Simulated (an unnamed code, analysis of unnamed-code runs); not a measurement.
# In_Li in Li2O (Fm-3m), charge 0, part 2 of 2

One charge state (0) of a substitutional impurity in Li2O (Fm-3m), run in a cell of 96 host atoms with 1 Li taken out and 1 In put in.

unnamed code; plane-wave PAW DFT, LDA; relaxation and single points of a defect supercell.

So far: The starting structure; Relaxation, LDA.

**3. Single point**

Level of this step: plane-wave PAW DFT, LDA; single point of a neutral defect supercell on the structure relaxed with LDA (unnamed code).

This run also reports how far each state near the gap is spread.

The input, q0.point/input.yaml:

```yaml
crystal:
  checkpoint: "../q0.relax_smeared.run"
  host: checkpoint
basis:
  ecutwfc: 420
  xc_grid: 2
hamiltonian:
  xc: lda
kpoints:
  mp_grid: { grid: [1, 1, 1] }
scf:
  occupations: { method: fermi_dirac, width: 0.01 }
  max_iter: 100
output:
  forces: true
  eigenvalues: true
  charged_corrections:
    epsilon: 2.93
    static_epsilon: 6.74
    defect_position: [0.375, 0.375, 0.375]
  eigenstates: { localisation: true }
  populations: true
  band_densities: [{ bands: [v1, v1] }, { bands: [c1, c1] }]
  write_density: true
  write_potential: true
  volumetric_format: npy
  elf: true
checkpoint:
  write: "../q0.point.run"
  compress: false
  write_wavefunctions: false
  write_every: 100000
```

Run with:

```sh
$ dft run input.yaml --threads 4 --pin off --max-ram 14131MiB --backend cpu --events-out ev --progress --plain --runs-dir out
```

Numbers of over 12 decimals in the logs are rounded to 6 here.

The program printed:

```text
[...]
crystal.checkpoint: the structure is that of <dir>, a `relax` run, at its step 31: its result, under lda at a charge of 0 e; 96 atoms read, 0 with a starting moment; no density is read with it (checkpoint.read); crystal.structure_sha256 for this input is
[...]
Crystal: 96 atoms, lattice volume = 726.043 Å³
Basis set: ecut = 420 eV, 14147 PW (Γ), exchange–correlation on 128×128×128 points (8 copies of the dense FFT grid, shifted against one another)
Bands: 293, of which v1, the nominal top of the filled ones, is band 197 counted from 1 (196 counted from 0)
Symmetry: 1 space group operations
[...]
k-points: 1
[...]
SCF iter   1: F=—  HF=-36031.744108 eV  |F-HF|=—  |Δ(HF+E_count)|=         —  Δρ=1.74e-2  dr2=2.15e0  ethr=1.77e-3  ⟨swp⟩=6.0  Hψ=1309  notcnv=0  defer=53
[...]
SCF iter   8: F=-36030.804705 eV  HF=-36030.804705 eV  |F-HF|=5.58e-8  |Δ(HF+E_count)|=   2.13e-7  Δρ=2.61e-6  dr2=6.71e-8  ethr=2.54e-11  ⟨swp⟩=23.0  Hψ=2692  notcnv=0
SCF 1 converged in 8 iterations: F = -36030.804705 eV  dr2 = 6.71e-8
[...]
SCF converged after 8 iterations
Free energy (F): -36030.804705 eV
[...]
Internal energy: -36030.804705 eV  (E = F + TS)
E sigma→0 (E₀):  -36030.804705 eV
Fermi energy:    7.154826 eV
[...]
--- Forces (eV/Å), atoms counted from 1 ---
  atom   1  Li     0.00311730     0.00155505    -0.00122823
  atom   2  Li     0.00116362    -0.00066162    -0.00076135
  [... 1 atom left out ...]
  atom   4  In     0.00518967    -0.00281112    -0.00316889
  [... 1 atom left out ...]
  atom   6  Li    -0.00328095    -0.00138263    -0.00014451
  atom   7  Li    -0.00216782    -0.00117668    -0.00062608
  atom   8  Li     0.00038214    -0.00022245     0.00165350
  [... 15 atoms left out ...]
  atom  24  O     -0.00026599     0.00407149    -0.00040599
  [... 6 atoms left out ...]
  atom  31  Li     0.00242166    -0.00008376    -0.00114928
  [... 3 atoms left out ...]
  atom  35  O     -0.00029369    -0.00062830     0.00625602
  [... 18 atoms left out ...]
  atom  54  Li    -0.00097828     0.00072660     0.00003596
  [... 3 atoms left out ...]
  atom  58  O      0.00377522    -0.00099251     0.00034826
  [... 34 atoms left out ...]
  atom  93  O     -0.00472739    -0.00226081    -0.00114778
  [... 3 atoms left out ...]
  max |Σ_I F_I| component: 5.98e-5 eV/Å
--- Band table (eV) ---
[...]
--- Löwdin populations: 96 sites ---
  site symbol       q [e]
     0     Li      2.2716
     1     Li      2.2721
  [... 1 atom left out ...]
     3     In     12.9815
  [... 1 atom left out ...]
     5     Li      2.2668
     6     Li      2.2706
     7     Li      2.2706
  [... 15 atoms left out ...]
    23      O      7.1684
  [... 6 atoms left out ...]
    30     Li      2.2668
  [... 3 atoms left out ...]
    34      O      7.1685
  [... 18 atoms left out ...]
    53     Li      2.2706
  [... 3 atoms left out ...]
    57      O      7.1267
  [... 34 atoms left out ...]
    92      O      7.1686
  [... 3 atoms left out ...]
  spilling = 0.014084 (of n_electrons = 394.000000)
--- Band densities, each state counted as filled ---
  window                                       electrons  max residual (eV)  cut levels
  bands: [v1, v1]                               2.000000            9.1e-10           0
  bands: [c1, c1]                               2.000000             4.6e-4           0
```

Run time: 8.4 s. Hardware: 4 threads of Arm Neoverse V2, shared host; peak memory 0.92 GiB; 31 s of CPU time.

States next to the filling edge at the first k-point, on the run's own zero (eigenstates.tsv). The participation number counts the atoms that a state is spread over, of 96; bands count from 0.

| spin | band | energy (eV) | occupation | participation | largest share on | share |
| --- | --- | --- | --- | --- | --- | --- |
| both | 191 | 3.107 | 2.00 | 24.3 | O45 | 0.09 |
| both | 192 | 3.123 | 2.00 | 19.1 | O33 | 0.09 |
| both | 193 | 3.482 | 2.00 | 38.6 | O34 | 0.04 |
| both | 194 | 3.521 | 2.00 | 35.3 | O36 | 0.06 |
| both | 195 | 3.521 | 2.00 | 35.3 | O95 | 0.06 |
| both | 196 | 6.137 | 2.00 | 9.2 | In4 | 0.24 |
| both | 197 | 8.172 | 0.00 | 29.7 | In4 | 0.13 |
| both | 198 | 8.313 | 0.00 | 71.6 | In4 | 0.04 |
| both | 199 | 8.314 | 0.00 | 71.7 | In4 | 0.04 |
| both | 200 | 9.437 | 0.00 | 63.2 | In4 | 0.06 |
| both | 201 | 9.539 | 0.00 | 44.7 | In4 | 0.08 |

Under LDA at the zone centre alone, the highest filled state is spread over 9 of 96 atoms, and the lowest empty one, 2.03 eV above it, is spread over 30 of 96 atoms.

Löwdin populations of the atoms near the centre, and their excess over far atoms of the same element, which can also hold differences between inequivalent host sites (the log counts sites from 0):

| atom | distance from the centre (Å) | electrons | excess |
| --- | --- | --- | --- |
| In4 | 0.47 | 12.981 | - |
| O58 | 1.87 | 7.127 | -0.151 |
| Li8 | 2.30 | 2.271 | -0.001 |
| Li7 | 2.30 | 2.271 | -0.001 |
| Li54 | 2.30 | 2.271 | -0.001 |
| O35 | 2.31 | 7.169 | -0.109 |
| O24 | 2.31 | 7.168 | -0.109 |
| O93 | 2.31 | 7.169 | -0.109 |

Smooth density of the highest filled band in the ac plane at fractional y = 0.375, through the centre, with atoms of Li and In within 0.45 Å of it.

Values in Å⁻³, 13 rows by 16 columns, each cell a mean:
```
 0.000  0.000  0.000  0.001  0.001  0.000  0.000  0.000  0.000  0.000  0.000  0.000  0.000  0.000  0.000  0.000
 0.000  0.000  0.000  0.001  0.001  0.000  0.000  0.000  0.000  0.000  0.000  0.000  0.000  0.000  0.000  0.000
 0.000  0.000  0.000  0.000  0.000  0.000  0.000  0.000  0.000  0.000  0.000  0.000  0.000  0.000  0.000  0.000
 0.000  0.000  0.000  0.000  0.000  0.000  0.001  0.001  0.000  0.000  0.000  0.000  0.000  0.000  0.000  0.000
 0.000  0.000  0.001  0.002  0.006  0.009  0.005  0.001  0.000  0.000  0.001  0.000  0.000  0.000  0.000  0.000
 0.000  0.000  0.004  0.015  0.032  0.049  0.034  0.006  0.000  0.000  0.001  0.001  0.001  0.001  0.000  0.000
 0.001  0.001  0.012  0.038  0.066  0.077  0.071  0.017  0.000  0.000  0.001  0.001  0.001  0.001  0.001  0.000
 0.001  0.002  0.021  0.063  0.074 -0.010  0.020  0.019  0.002  0.000  0.000  0.000  0.000  0.000  0.000  0.000
 0.000  0.002  0.013  0.037  0.060  0.029  0.015  0.007  0.001  0.000  0.000  0.000  0.000  0.000  0.000  0.000
 0.000  0.000  0.002  0.004  0.006  0.008  0.004  0.001  0.000  0.000  0.000  0.000  0.000  0.000  0.000  0.000
 0.000  0.000  0.000  0.000  0.000  0.000  0.000  0.000  0.000  0.000  0.000  0.000  0.000  0.000  0.000  0.000
 0.000  0.001  0.000  0.001  0.000  0.000  0.000  0.000  0.000  0.000  0.000  0.000  0.000  0.000  0.000  0.000
 0.000  0.000  0.000  0.001  0.001  0.000  0.000  0.000  0.000  0.000  0.000  0.000  0.000  0.000  0.000  0.000
```
Columns run along a (9.0 Å), rows up along c (9.0 Å). Atoms in or near the plane, at fractional coordinates: Li at (0.12, 0.13), In at (0.35, 0.41), Li at (0.09, 0.40), Li at (0.37, 0.12), Li at (0.14, 0.64), Li at (0.37, 0.89), Li at (0.12, 0.88), Li at (0.41, 0.66), Li at (0.62, 0.13), Li at (0.86, 0.37), Li at (0.63, 0.38), Li at (0.87, 0.12), Li at (0.65, 0.63), Li at (0.88, 0.88) and more.

Smooth density of the lowest empty band in the ac plane at fractional y = 0.375, through the centre, with atoms of Li and In within 0.45 Å of it.

Ten steps, logarithmic in the rise over the least value, from '_' (0.000 Å⁻³) to '@' (0.060 Å⁻³), each cell a mean:
```
....__..----====--::..::--::....::--------::......
::..__..::--------::..::----::..------::::::....::
::::....::::::::::::::------::..::::......::....::
::::::..__..........::--------::..________....::::
....::::..........::::::::::::::::..........::::..
....::::::::::::::::::::::::::::::........::::....
....::::::::........::::::::--::::..........::....
..::::::..........__..::------::..__________......
::....::--====--::::__::--==--::::--::..........::
::....--++****++==::..--====--..::------::::....::
::..::++**####**==..--======--....--------::....::
::..--++######**--::++****==--....--====----..__..
::..--++**##**==----##%%##**==..::========--......
::..--++++++--==**##%%@@%%##++::========----....::
::..::--::::::==##%%@@@@@@%%**--++==--::::--....::
::......::==**##%%%%@@@@%%##**==::..........::::::
::::::--==++##%%@@@@@@%%**++++==--::..::::------::
::::--==++++##%%@@@@%%**======++==--::::--------::
::::--====++**########++==========--::::--------::
::::--------====++**++++==++====::........::----::
::..::::........::======++++==--==::......::::::::
....::--::..::::==++::--====::--==----------::....
......::::----====--..::----::..--======--::..__..
....__..----======::....::::....::======--::..__..
```
Columns run along a (9.0 Å), rows up along c (9.0 Å). Atoms in or near the plane, at fractional coordinates: Li at (0.12, 0.13), In at (0.35, 0.41), Li at (0.09, 0.40), Li at (0.37, 0.12), Li at (0.14, 0.64), Li at (0.37, 0.89), Li at (0.12, 0.88), Li at (0.41, 0.66), Li at (0.62, 0.13), Li at (0.86, 0.37), Li at (0.63, 0.38), Li at (0.87, 0.12), Li at (0.65, 0.63), Li at (0.88, 0.88) and more.

Electrostatic potential energy in the ac plane at fractional y = 0.375, through the centre, with atoms of Li and In within 0.45 Å of it. With pseudopotentials it is smooth inside the atoms' cores, unlike the true potential.

Ten even steps from '0' (-31 eV) to '9' (8 eV), each cell a mean:
```
9988899987899998899998899
9843589852489973479974469
9720389730279950158961048
9842489853489962369973258
9987899987899997789997789
9999999998899999999999999
9987899997569998889998899
9963379984137984358985358
9840169984248972027972027
9963479997679984348984248
9988899988899998789998789
9999999755799999999999999
9878997200379998899998899
8535884000058973369974579
8424884000058850048840158
9767886200379963368851269
9999998755799997799986789
9999999988999999999999999
9988999998999998899998899
9853699964689974479974479
9620389830279840159951048
9732589841379852369962259
9977899976799987799987789
9999999998999999999999999
```
Columns run along a (9.0 Å; values clipped at the 3rd and 97th percentile), rows up along c (9.0 Å). Atoms in or near the plane, at fractional coordinates: Li at (0.12, 0.13), In at (0.35, 0.41), Li at (0.09, 0.40), Li at (0.37, 0.12), Li at (0.14, 0.64), Li at (0.37, 0.89), Li at (0.12, 0.88), Li at (0.41, 0.66), Li at (0.62, 0.13), Li at (0.86, 0.37), Li at (0.63, 0.38), Li at (0.87, 0.12), Li at (0.65, 0.63), Li at (0.88, 0.88) and more.

From the caveats of place-levels on the LDA run of this state at the zone centre alone, each cut to its opening words:

- charge 0: its only k-point is the zone centre, where a defect's energies can be off by tenths of an eV or more
- charge 0: its alignment with the host at atomic sites is doubtful: the mean over the far sites moves by -0.0874 eV from their farther parts to their nearer, more than [...]

**4. Summary of results**

```
charge                                                                 : 0
total moment                                                           : none, the run has no spin polarisation
energy gained in the first finished relaxation of this state as set up : 4.54 eV, from the randomly displaced start
largest displacement from the ideal sites                              : 0.53 Å
neighbours of In4                                                      : O 2.24, O 2.24, O 2.24, O 2.34, Li 2.39, Li 2.39, Li 2.40 Å
move of In4 off its site                                               : 0.46 Å
highest filled state at the first k-point                              : spread over 9 of 96 atoms
lowest empty state at the first k-point                                : 2.03 eV above it, spread over 30 of 96 atoms
```

What this shows: At charge 0 the cell relaxes by 4.54 eV from its start (a figure that depends in part on that start) in its first finished relaxation; after the last one (LDA) atoms stand up to 0.53 Å from the ideal sites; at the first k-point the highest filled state is spread over 9 of 96 atoms and the lowest empty one lies 2.03 eV above it. place-levels (LDA) holds charge 0 at 0 μB, and puts (+1/0) at 2.63 eV above the valence top, with a gap of 4.96 eV. The energy fell by 4.540 eV from the randomly displaced start; against the sites as typed, Li20 ends farthest off, by 0.53 Å, once the mean shift is taken out. Limits: sampling at the zone centre alone can move energies of charged and open-shell states by tenths of an eV or more in cells of this size; the images are only 9.0 Å apart; LDA makes the gap too small and tends to spread out bound carriers; spin–orbit coupling, which can matter with heavy atoms, is left out.

[Logs are printed without paths, hosts, clocks, repeated set-up lines and the standing remarks that a program may print on its own settings, such as how far it seeks lower states.]

[Hosts, paths, dates, database ids (printed as entryN), source tags and the programs' standing remarks are cut or masked in the printed files.]

[A defect's name tells the site on which it was built; relaxed atoms can leave that site.]

[For some hosts the program warned that the k-mesh of the response run may be too coarse for force constants and the static dielectric constant; such warnings are not shown here.]
